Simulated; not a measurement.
# The energy per atom of Y2SiO5 (C2/c)

Aim: the relaxed structure and energy per atom of Y2SiO5 (C2/c), a reference for formation energies.

Method: plane-wave PAW DFT, r2SCAN; relaxation of a reference phase for chemical potentials; PAW set soft_1.

## (1) Set-up

It takes space group C2/c (No. 15, monoclinic). The conventional cell has a = 14.435 Å, b = 6.743 Å, c = 10.421 Å, α = 90.00°, β = 122.19°, γ = 90.00°. Y has 7 O at 2.21 to 2.62 Å nearest. Y has 6 O at 2.21 to 2.30 Å nearest. Nearest to Si lie 4 O at 1.62 to 1.65 Å. O has 4 Y at 2.21 to 2.37 Å nearest. Nearest to O lie 1 Si at 1.63 Å and 2 Y at 2.28 Å. Nearest to O lie 1 Si at 1.62 Å and 2 Y at 2.28 to 2.32 Å. Farther neighbours and most contacts between anions are not listed.

Coordinates:

```xyz
32
Lattice="7.2176 -3.3714 0.0000 7.2176 3.3714 0.0000 -5.5513 0.0000 8.8194" Properties=species:S:1:pos:R:3 pbc="T T T"
Y     2.3869    1.6497    8.5156
Y     3.7214    1.6497    4.7135
Y     6.4970   -1.6497    0.3038
Y     5.1626   -1.6497    4.1059
Y     1.4845   -0.8254    5.8587
Y     4.6239   -0.8254    7.3704
Y     7.3995    0.8254    2.9607
Y     4.2601    0.8254    1.4490
Si    7.9669   -0.6107    6.1130
Si   -1.8585   -0.6107    7.1162
Si    0.9171    0.6107    2.7064
Si   10.7425    0.6107    1.7033
O     2.4923   -0.6426    7.9137
O     3.6160   -0.6426    5.3155
O     6.3917    0.6426    0.9057
O     5.2680    0.6426    3.5040
O     8.4077    0.4651    4.9727
O    -2.2994    0.4651    8.2564
O     0.4763   -0.4651    3.8467
O    11.1833   -0.4651    0.5630
O     6.4038   -0.9916    5.9570
O    -0.2955   -0.9916    7.2722
O     2.4801    0.9916    2.8624
O     9.1795    0.9916    1.5473
O     4.5014   -1.4417    1.5795
O     7.1583   -1.4417    2.8303
O     4.3826    1.4417    7.2400
O     1.7257    1.4417    5.9892
O    11.1382    0.0229    3.1725
O     0.5214    0.0229    1.2373
O    -2.2542   -0.0229    5.6470
O     8.3626   -0.0229    7.5822
```

## (2) Reference phase

Cell and atoms are relaxed together, until forces and stress fall under their thresholds.

Input file r2scan/input.yaml:

```yaml
crystal:
  lattice:
    - [7.2176198, -3.3714029, 0.0]
    - [7.2176198, 3.3714029, 0.0]
    - [-5.5512625, 0.0, 8.8194246]
  atoms:
    - { symbol: "Y", position: [0.29200909, 0.78133132, 0.96554924] }
    - { symbol: "Y", position: [0.21866868, 0.70799091, 0.53445076] }
    - { symbol: "Y", position: [0.70799091, 0.21866868, 0.03445076] }
    - { symbol: "Y", position: [0.78133132, 0.29200909, 0.46554924] }
    - { symbol: "Y", position: [0.48070608, 0.23589185, 0.66429368] }
    - { symbol: "Y", position: [0.76410815, 0.51929392, 0.83570632] }
    - { symbol: "Y", position: [0.51929392, 0.76410815, 0.33570632] }
    - { symbol: "Y", position: [0.23589185, 0.48070608, 0.16429368] }
    - { symbol: Si, position: [0.90902453, 0.72788873, 0.69312676] }
    - { symbol: Si, position: [0.27211127, 0.09097547, 0.80687324] }
    - { symbol: Si, position: [0.09097547, 0.27211127, 0.30687324] }
    - { symbol: Si, position: [0.72788873, 0.90902453, 0.19312676] }
    - { symbol: O, position: [0.6130273, 0.42242136, 0.89730083] }
    - { symbol: O, position: [0.57757864, 0.3869727, 0.60269917] }
    - { symbol: O, position: [0.3869727, 0.57757864, 0.10269917] }
    - { symbol: O, position: [0.42242136, 0.6130273, 0.39730083] }
    - { symbol: O, position: [0.73030181, 0.8682463, 0.56383668] }
    - { symbol: O, position: [0.1317537, 0.26969819, 0.93616332] }
    - { symbol: O, position: [0.26969819, 0.1317537, 0.43616332] }
    - { symbol: O, position: [0.8682463, 0.73030181, 0.06383668] }
    - { symbol: O, position: [0.85043847, 0.55630922, 0.67543922] }
    - { symbol: O, position: [0.44369078, 0.14956153, 0.82456078] }
    - { symbol: O, position: [0.14956153, 0.44369078, 0.32456078] }
    - { symbol: O, position: [0.55630922, 0.85043847, 0.17543922] }
    - { symbol: O, position: [0.59450822, 0.16689596, 0.17908881] }
    - { symbol: O, position: [0.83310404, 0.40549178, 0.32091119] }
    - { symbol: O, position: [0.40549178, 0.83310404, 0.82091119] }
    - { symbol: O, position: [0.16689596, 0.59450822, 0.67908881] }
    - { symbol: O, position: [0.90653684, 0.91332125, 0.35971236] }
    - { symbol: O, position: [0.08667875, 0.09346316, 0.14028764] }
    - { symbol: O, position: [0.09346316, 0.08667875, 0.64028764] }
    - { symbol: O, position: [0.91332125, 0.90653684, 0.85971236] }
basis:
  ecutwfc: 500
  xc_grid: 2
hamiltonian:
  xc: r2scan
  pseudopotentials: { kind: paw, paw: { folder: soft_1 } }
kpoints:
  mp_grid: { grid: [5, 5, 3] }
scf:
  occupations: { method: fermi_dirac, width: 0.01 }
  max_iter: 150
output:
  forces: true
  stress: true
relax:
  f_tol: 0.01
  max_steps: 60
  cell: {}
checkpoint:
  write: "../r2scan.run"
  compress: false
  write_wavefunctions: false
  write_every: 100000
```

The run is started by

```sh
$ dft run input.yaml --threads 4 --pin off --max-ram 6594MiB --backend cpu --events-out ev --progress --plain --runs-dir out
```

Numbers of over 12 decimals in the logs are rounded to 6 here.

The program printed:

```text
[... repeated set-up lines and file paths are left out, and long positions are rounded to six places ...]
Engine: dft, aarch64-unknown-linux-gnu
Pseudopotentials: kind: paw
Pseudopotential: Y, paw, valence charge 11, recommended cutoff 500 eV (meta_gga), soft_1/Y.paw
Pseudopotential: Si, paw, valence charge 4, recommended cutoff 500 eV (meta_gga), soft_1/Si.paw
Pseudopotential: O, paw, valence charge 6, recommended cutoff 500 eV (meta_gga), soft_1/O.paw
Functional definition: r2SCAN
  parameter k0 = 0.174
  parameter k1 = 0.065
  parameter a1 = 4.9479
  exchange = r2scan_x(k0 = k0, k1 = k1, a1 = a1)
  correlation = r2scan_c
Crystal: 32 atoms, lattice volume = 429.215 Å³
Basis set: ecut = 500 eV, 10915 PW (Γ), exchange–correlation on 120×120×160 points (8 copies of the dense FFT grid, shifted against one another)
Bands: 144, of which v1, the nominal top of the filled ones, is band 112 counted from 1 (111 counted from 0)
Symmetry: 4 space group operations
Space group: C2/c (ITA 15), of the structure as read, at distance tolerance 7.5e-5 Å
k-points: 24 of 75
Non-local potential: Y, projectors of the file, l = 0: 3, l = 1: 2, l = 2: 2, l = 3: 1
Non-local potential: Si, projectors of the file, l = 0: 2, l = 1: 2, l = 2: 1
Non-local potential: O, projectors of the file, l = 0: 2, l = 1: 2, l = 2: 1
PAW form: soft (Blöchl's): semilocal exchange-correlation on the pseudo side does not see the compensation charge
PAW frozen core: Y, regenerated for the run's functional (the file was generated under x = pbe(κ = 0.804, μ = 0.219515), c = pbe(β = 0.066725))
PAW frozen core: Si, regenerated for the run's functional (the file was generated under x = pbe(κ = 0.804, μ = 0.219515), c = pbe(β = 0.066725))
PAW frozen core: O, regenerated for the run's functional (the file was generated under x = pbe(κ = 0.804, μ = 0.219515), c = pbe(β = 0.066725))
PAW one-centre angular grid: Y, 590 points (default); XC on 160 Gauss nodes
PAW one-centre angular grid: Si, 302 points (default); XC on 160 Gauss nodes
PAW one-centre angular grid: O, 302 points (default); XC on 160 Gauss nodes
Initial density: superposition of atomic densities (chi_scale 0.1, normalization cell, long waves kept (reshape's long-wave potential 0.11 eV rms))
Initial wavefunctions: pseudopotential atomic-orbital guess
Functional: x = r2scan, c = r2scan; τ floored in thin density (d = 2e-4 eV/Å³)
SCF iter   1: F=—  HF=-44876.850375 eV  |F-HF|=—  |Δ(HF+E_count)|=         —  Δρ=7.07e-2  dr2=3.35e1  dr2_τ=3.37e0  ethr=3.10e-3  ⟨swp⟩=6.0  Hψ=12785  notcnv=0  defer=355
preconditioner: auto → Resta (q_TF=auto, 2.448 Å⁻¹)  ε∞=3.3  [insulator: Δε(μ)=5.336 eV  Ē_g=16.901 eV  σ=0.010 eV  W_gap=1.00  n_scr=100 (ndim 8)  ℏωp=25.8 eV  f_vac=0.000  D(μ)=0.00/eV (n_scr^D=0)  ε∞_Penn≈3.3]
SCF iter   2: F=—  HF=-44871.139839 eV  |F-HF|=—  |Δ(HF+E_count)|=    5.71e0  Δρ=3.75e-2  dr2=7.19e0  dr2_τ=5.03e-1  ethr=3.10e-3  ⟨swp⟩=3.0  Hψ=6158  notcnv=0  defer=641
SCF iter   3: F=—  HF=-44871.175448 eV  |F-HF|=—  |Δ(HF+E_count)|=   3.56e-2  Δρ=1.42e-2  dr2=1.30e0  dr2_τ=1.19e-1  ethr=3.10e-3  ⟨swp⟩=3.3  Hψ=4707  notcnv=0  defer=303
automatic band count: iteration 3 solves 130 bands in place of 144: the levels show a gap, and the empty bands left out lie too high to hold charge; the band table lists the bands solved (type scf.n_extra_bands for more)
SCF iter   4: F=—  HF=-44871.071398 eV  |F-HF|=—  |Δ(HF+E_count)|=   1.04e-1  Δρ=4.58e-3  dr2=8.64e-2  dr2_τ=7.10e-3  ethr=5.79e-4  ⟨swp⟩=3.3  Hψ=5204  notcnv=0  defer=303
SCF iter   5: F=—  HF=-44871.088482 eV  |F-HF|=—  |Δ(HF+E_count)|=   1.71e-2  Δρ=2.62e-3  dr2=2.25e-2  dr2_τ=2.74e-3  ethr=3.86e-5  ⟨swp⟩=3.0  Hψ=4785  notcnv=0  defer=303
SCF iter   6: F=—  HF=-44871.084787 eV  |F-HF|=—  |Δ(HF+E_count)|=   3.69e-3  Δρ=5.09e-4  dr2=1.06e-3  dr2_τ=1.06e-4  ethr=1.01e-5  ⟨swp⟩=2.8  Hψ=4537  notcnv=0  defer=303
SCF iter   7: F=—  HF=-44871.085353 eV  |F-HF|=—  |Δ(HF+E_count)|=   5.66e-4  Δρ=1.26e-4  dr2=6.76e-5  dr2_τ=5.10e-6  ethr=4.73e-7  ⟨swp⟩=2.0  Hψ=4550  notcnv=0  defer=303
SCF iter   8: F=—  HF=-44871.085677 eV  |F-HF|=—  |Δ(HF+E_count)|=   3.24e-4  Δρ=4.12e-5  dr2=5.94e-6  dr2_τ=7.00e-7  ethr=3.02e-8  ⟨swp⟩=2.0  Hψ=4545  notcnv=0  defer=303
SCF iter   9: F=—  HF=-44871.085677 eV  |F-HF|=—  |Δ(HF+E_count)|=   2.87e-7  Δρ=2.35e-5  dr2=1.81e-6  dr2_τ=2.18e-7  ethr=2.65e-9  ⟨swp⟩=2.0  Hψ=4737  notcnv=0  defer=303
SCF iter  10: F=-44871.085677 eV  HF=-44871.085677 eV  |F-HF|=1.01e-8  |Δ(HF+E_count)|=   2.82e-7  Δρ=4.47e-6  dr2=8.08e-8  dr2_τ=4.46e-9  ethr=4.46e-11  ⟨swp⟩=3.0  Hψ=12972  notcnv=0
SCF 1 converged in 10 iterations: F = -44871.085677 eV  dr2 = 8.08e-8
  greatest PAW one-centre occupation: 0.996 electrons in one spin orbital (limit 2), on the Y atom at site 7 (counted from 0), in its partial waves of l = 0
relax step   1: F+E_penalty+E_count = -44871.08567719 eV  Δ(F+E_penalty+E_count) = +0.000e0 eV  max|allowed force component| = 5.731e-2 eV/Å  Δτ_max = 0.0000 Å  P = +0.014 GPa  Ω = 429.215 Å³  (10 SCF iters, dr2 threshold 1.00e-7 eV, accepted)
[... the SCF cycles and remarks between the steps are left out from here to the last step ...]
relax step   2: F+E_penalty+E_count = -44871.08596896 eV  Δ(F+E_penalty+E_count) = -2.918e-4 eV  max|allowed force component| = 1.715e-2 eV/Å  Δτ_max = 0.0055 Å  P = -0.135 GPa  Ω = 429.679 Å³  energy of the carried Pulay correction = -3.329e-4 eV  (6 SCF iters, dr2 threshold 2.05e-7 eV, accepted)
relax step   3: F+E_penalty+E_count = -44871.08643182 eV  Δ(F+E_penalty+E_count) = -4.629e-4 eV  max|allowed force component| = 6.949e-3 eV/Å  Δτ_max = 0.0016 Å  P = -0.055 GPa  Ω = 429.461 Å³  energy of the carried Pulay correction = -1.762e-4 eV  (5 SCF iters, dr2 threshold 8.92e-8 eV, accepted)
relax step   4: F+E_penalty+E_count = -44871.08666367 eV  Δ(F+E_penalty+E_count) = -2.319e-4 eV  max|allowed force component| = 2.007e-2 eV/Å  Δτ_max = 0.0075 Å  P = -0.035 GPa  Ω = 429.225 Å³  energy of the carried Pulay correction = -6.968e-6 eV  (8 SCF iters, dr2 threshold 9.62e-9 eV, accepted)
relax step   5: F+E_penalty+E_count = -44871.08690546 eV  Δ(F+E_penalty+E_count) = -2.418e-4 eV  max|allowed force component| = 4.369e-3 eV/Å  Δτ_max = 0.0011 Å  P = +0.017 GPa  Ω = 429.095 Å³  energy of the carried Pulay correction = +8.595e-5 eV  (6 SCF iters, dr2 threshold 2.52e-8 eV, accepted)
Initial wavefunctions: pseudopotential atomic-orbital guess (no wavefunctions were taken with the density)
iter 1 solved again at ethr=3.44e-7 eV; its pass at ethr=3.10e-3 eV (dr2=7.72e-4 eV) is discarded
SCF iter   1: F=—  HF=-44871.086528 eV  |F-HF|=—  |Δ(HF+E_count)|=         —  Δρ=3.57e-6  dr2=1.12e-8  dr2_τ=1.62e-8  ethr=3.44e-7  ⟨swp⟩=5.0  Hψ=24889  notcnv=0
eigensolver tolerance schedule: the retry pair's looser diagonalisation over-reported the residual by 68864.52 of it (diagonalisation noise at an unbounded share of the residual, at the tolerance the schedule requests for it); [...]
SCF iter   2: F=—  HF=-44871.086835 eV  |F-HF|=—  |Δ(HF+E_count)|=   3.06e-4  Δρ=1.75e-6  dr2=2.24e-9  dr2_τ=3.60e-9  ethr=5.00e-12  ⟨swp⟩=4.0  Hψ=8203  notcnv=0
SCF iter   3: F=—  HF=-44871.086835 eV  |F-HF|=—  |Δ(HF+E_count)|=   2.90e-9  Δρ=8.50e-7  dr2=5.28e-10  dr2_τ=7.97e-10  ethr=1.00e-12  ⟨swp⟩=2.0  Hψ=4896  notcnv=0
SCF iter   4: F=-44871.086835 eV  HF=-44871.086835 eV  |F-HF|=0.00e0  |Δ(HF+E_count)|=   1.08e-9  Δρ=1.20e-7  dr2=6.14e-11  dr2_τ=1.24e-11  ethr=1.00e-12  ⟨swp⟩=4.0  Hψ=10111  notcnv=0
SCF 6 converged in 4 iterations: F = -44871.086835 eV  dr2 = 6.14e-11
relax step   6: F+E_penalty+E_count = -44871.08683459 eV  Δ(F+E_penalty+E_count) = +7.088e-5 eV  max|allowed force component| = 4.360e-3 eV/Å  Δτ_max = 0.0000 Å  P = +0.017 GPa  Ω = 429.095 Å³  stress off target by 2.68e-2 GPa  SCF on the basis re-selected at this cell (its energy is not comparable with the rows above)  (4 SCF iters)
basis re-selected at this cell: Δ(F+E_penalty+E_count) = +7.088e-5 eV, ΔP = +0.000 GPa vs the last step (what re-selecting the basis moved, of the pressure what is left beyond the Pulay correction that the steps carried, after the strain that the cell walked [...]
SCF converged after 4 iterations
Free energy (F): -44871.086835 eV
Harris-Foulkes:  -44871.086835 eV  (|F-HF|=0.00e0)
Internal energy: -44871.086835 eV  (E = F + TS)
E sigma→0 (E₀):  -44871.086835 eV
Fermi energy:    9.333503 eV
--- Per-component energies (eV) ---
  E_band       = -1123.491910
  E_kinetic    = 6157.419825
  E_local      = -12287.238482  (includes V_loc(G=0)·N_el)
  E_nonlocal   = 1319.277928
  E_hartree    = 4381.443172
  E_xc         = -3060.402684
  E_vxc        = -4147.535954  (∫ρ·V_xc dr)
  E_paw        = -28023.336948  (= ΣΔE_a)
  E_vpaw       = -1174.509518  (= ΣTr[D̂ρ^β])
  E_aug_tail   = 0.005560  (compensation charges beyond the density's cutoff)
  E_vtau       = 246.202691  (kinetic-family band-sum trace: ∫τ·v_τ [+ j·A + Jᵃ·Aᵃ] dr)
  E_ewald      = -13356.079029
  E_core_change = -2.176175  (= ΣΔE_core)
  E_smearing   = -0.000000  (= −TS)
  E_closure    = 0.000000  (closes the sum)
  Σ components = -44871.086835   (vs F -44871.086835, Δ=0.00e0)
--- Forces (eV/Å), atoms counted from 1 ---
  atom   1  Y     -0.00020585    -0.00205978     0.00294625
  atom   2  Y      0.00020585    -0.00205978    -0.00294625
  atom   3  Y      0.00020585     0.00205978    -0.00294625
  atom   4  Y     -0.00020585     0.00205978     0.00294625
  atom   5  Y     -0.00034462    -0.00227069     0.00153534
  atom   6  Y      0.00034462    -0.00227069    -0.00153534
  atom   7  Y      0.00034462     0.00227069    -0.00153534
  atom   8  Y     -0.00034462     0.00227069     0.00153534
  atom   9  Si    -0.00218688    -0.00309474    -0.00335402
  atom  10  Si     0.00218688    -0.00309474     0.00335402
  atom  11  Si     0.00218688     0.00309474     0.00335402
  atom  12  Si    -0.00218688     0.00309474    -0.00335402
  atom  13  O      0.00219568     0.00242683    -0.00245501
  atom  14  O     -0.00219568     0.00242683     0.00245501
  atom  15  O     -0.00219568    -0.00242683     0.00245501
  atom  16  O      0.00219568    -0.00242683    -0.00245501
  atom  17  O      0.00435975    -0.00081870    -0.00325588
  atom  18  O     -0.00435975    -0.00081870     0.00325588
  atom  19  O     -0.00435975     0.00081870     0.00325588
  atom  20  O      0.00435975     0.00081870    -0.00325588
  atom  21  O     -0.00035981     0.00190769     0.00424903
  atom  22  O      0.00035981     0.00190769    -0.00424903
  atom  23  O      0.00035981    -0.00190769    -0.00424903
  atom  24  O     -0.00035981    -0.00190769     0.00424903
  atom  25  O      0.00240855     0.00110794    -0.00127042
  atom  26  O     -0.00240855     0.00110794     0.00127042
  atom  27  O     -0.00240855    -0.00110794     0.00127042
  atom  28  O      0.00240855    -0.00110794    -0.00127042
  atom  29  O     -0.00236608    -0.00292890     0.00063020
  atom  30  O      0.00236608    -0.00292890    -0.00063020
  atom  31  O      0.00236608     0.00292890    -0.00063020
  atom  32  O     -0.00236608     0.00292890     0.00063020
  max |Σ_I F_I| component: 1.73e-18 eV/Å
--- Stress (GPa, compression-positive) ---
        0.026742       0.000000      -0.000714
        0.000000       0.008906      -0.000000
       -0.000714      -0.000000       0.015566
  P = ⅓ Tr σ = 0.0171 GPa (0.171 kbar)
--- Relaxed structure (5 steps of the walk, 5 accepted, 1 SCFs on fresh bases) ---
  F+E_penalty+E_count = -44871.08683459 eV   max|allowed force component| = 4.360e-3 eV/Å   (the final SCF, on the basis selected at the relaxed cell)
  cell:  # Å, volume = 429.0952 Å³
    - [7.215104, -3.370436, -0.00215854]
    - [7.215104, 3.370436, -0.00215854]
    - [-5.551965, 1.2703013411899462e-18, 8.824229]
  atoms:
    - { symbol: Y, position: [0.291976, 0.781254, 0.965336] }
    - { symbol: Y, position: [0.218746, 0.708024, 0.534664] }
    - { symbol: Y, position: [0.708024, 0.218746, 0.034664] }
    - { symbol: Y, position: [0.781254, 0.291976, 0.465336] }
    - { symbol: Y, position: [0.481378, 0.235397, 0.664623] }
    - { symbol: Y, position: [0.764603, 0.518622, 0.835377] }
    - { symbol: Y, position: [0.518622, 0.764603, 0.335377] }
    - { symbol: Y, position: [0.235397, 0.481378, 0.164623] }
    - { symbol: Si, position: [0.909077, 0.728004, 0.692693] }
    - { symbol: Si, position: [0.271996, 0.090923, 0.807307] }
    - { symbol: Si, position: [0.090923, 0.271996, 0.307307] }
    - { symbol: Si, position: [0.728004, 0.909077, 0.192693] }
    - { symbol: O, position: [0.613149, 0.422327, 0.897367] }
    - { symbol: O, position: [0.577673, 0.386851, 0.602633] }
    - { symbol: O, position: [0.386851, 0.577673, 0.102633] }
    - { symbol: O, position: [0.422327, 0.613149, 0.397367] }
    - { symbol: O, position: [0.730965, 0.867888, 0.563279] }
    - { symbol: O, position: [0.132112, 0.269035, 0.936721] }
    - { symbol: O, position: [0.269035, 0.132112, 0.436721] }
    - { symbol: O, position: [0.867888, 0.730965, 0.063279] }
    - { symbol: O, position: [0.850284, 0.556691, 0.675107] }
    - { symbol: O, position: [0.443309, 0.149716, 0.824893] }
    - { symbol: O, position: [0.149716, 0.443309, 0.324893] }
    - { symbol: O, position: [0.556691, 0.850284, 0.175107] }
    - { symbol: O, position: [0.594337, 0.167291, 0.179354] }
    - { symbol: O, position: [0.832709, 0.405663, 0.320646] }
    - { symbol: O, position: [0.405663, 0.832709, 0.820646] }
    - { symbol: O, position: [0.167291, 0.594337, 0.679354] }
    - { symbol: O, position: [0.907466, 0.912701, 0.358830] }
    - { symbol: O, position: [0.087299, 0.092534, 0.141170] }
    - { symbol: O, position: [0.092534, 0.087299, 0.641170] }
    - { symbol: O, position: [0.912701, 0.907466, 0.858830] }
```

Elapsed: 3.6 min, on 4 threads of Arm Neoverse V2, shared host; peak memory 2.9 GiB; 14 min of CPU time.

The steps of the relaxation:

| step | energy less that of the first step (eV) | largest force component (eV/Å) | pressure (GPa) | volume (Å³) |
| --- | --- | --- | --- | --- |
| 1 | 0.0000 | 0.0573 | 0.01 | 429.22 |
| 2 | -0.0003 | 0.0172 | -0.14 | 429.68 |
| 3 | -0.0008 | 0.0069 | -0.05 | 429.46 |
| 4 | -0.0010 | 0.0201 | -0.04 | 429.22 |
| 5 | -0.0012 | 0.0044 | 0.02 | 429.10 |
| 6* | -0.0012 | 0.0044 | 0.02 | 429.10 |

Relaxation steps marked * repeat the geometry before them on a plane-wave basis chosen anew for their cell, so energy and pressure can jump there.

The run keeps the 4 symmetry operations that it works with, so distortions that break them were not tested.

| cell as run | before | after | change |
| --- | --- | --- | --- |
| a (Å) | 7.966 | 7.964 | -0.0 % |
| b (Å) | 7.966 | 7.964 | -0.0 % |
| c (Å) | 10.421 | 10.426 | +0.0 % |
| volume (Å³/atom) | 13.41 | 13.41 | -0.0 % |

The atoms that moved most (Å, as changes of fractional coordinates times the final cell):

| atom | dx | dy | dz | length |
| --- | --- | --- | --- | --- |
| O30 | -0.007 | -0.005 | 0.008 | 0.012 |
| O31 | -0.007 | 0.005 | 0.008 | 0.012 |
| O32 | 0.007 | 0.005 | -0.008 | 0.012 |
| O29 | 0.007 | -0.005 | -0.008 | 0.012 |
| O20 | 0.005 | 0.003 | -0.005 | 0.008 |
| O17 | 0.005 | -0.003 | -0.005 | 0.008 |
| O19 | -0.005 | 0.003 | 0.005 | 0.008 |
| O18 | -0.005 | -0.003 | 0.005 | 0.008 |

Final coordinates:

```xyz
32
Lattice="7.2151 -3.3704 -0.0022 7.2151 3.3704 -0.0022 -5.5520 0.0000 8.8242" Properties=species:S:1:pos:R:3 pbc="T T T"
Y     2.3840    1.6491    8.5160
Y     3.7183    1.6491    4.7160
Y     6.4943   -1.6491    0.3039
Y     5.1599   -1.6491    4.1039
Y     1.4816   -0.8291    5.8632
Y     4.6206   -0.8291    7.3688
Y     7.3966    0.8291    2.9567
Y     4.2576    0.8291    1.4511
Si    7.9659   -0.6103    6.1089
Si   -1.8636   -0.6103    7.1231
Si    0.9123    0.6103    2.7110
Si   10.7419    0.6103    1.6968
O     2.4889   -0.6432    7.9163
O     3.6133   -0.6432    5.3157
O     6.3893    0.6432    0.9036
O     5.2649    0.6432    3.5042
O     8.4086    0.4615    4.9671
O    -2.3063    0.4615    8.2650
O     0.4697   -0.4615    3.8529
O    11.1846   -0.4615    0.5549
O     6.4033   -0.9895    5.9543
O    -0.3010   -0.9895    7.2778
O     2.4749    0.9895    2.8656
O     9.1793    0.9895    1.5422
O     4.4995   -1.4393    1.5810
O     7.1548   -1.4393    2.8268
O     4.3788    1.4393    7.2389
O     1.7235    1.4393    5.9931
O    11.1405    0.0176    3.1625
O     0.5137    0.0176    1.2453
O    -2.2622   -0.0176    5.6574
O     8.3645   -0.0176    7.5746
```

This step gave:

* energy per atom on the program's zero: -1402.2215 eV

The cell shrank by 0.0 % in volume. First to last step the energy falls by 0.001 eV, across changes of basis; the largest move, 0.012 Å, is that of O30 and 3 other atoms alike.

## (3) Results

```
formation energy from Y (hcp), Si (diamond) and O (O2 molecule) : -3.663 eV/atom
volume per atom, start and end                                  : 13.41 and 13.41 Å³
cell vectors at the end, lengths                                : 7.964, 7.964, 10.426 Å
```

What this shows: The cell shrank by 0.0 % in volume. First to last step the energy falls by 0.001 eV, across changes of basis; the largest move, 0.012 Å, is that of O30 and 3 other atoms alike. The energy per atom is on the program's own zero and has a meaning only in differences between runs alike.

[Logs are printed without paths, hosts, clocks, repeated set-up lines and the standing remarks that a program may print on its own settings, such as how far it seeks lower states.]

[Elemental Th, Pa, Ac and Ra were run at their measured lattice, without relaxation.]

[Hosts, paths, dates, database ids (printed as entryN), source tags and the programs' standing remarks are cut or masked in the printed files.]
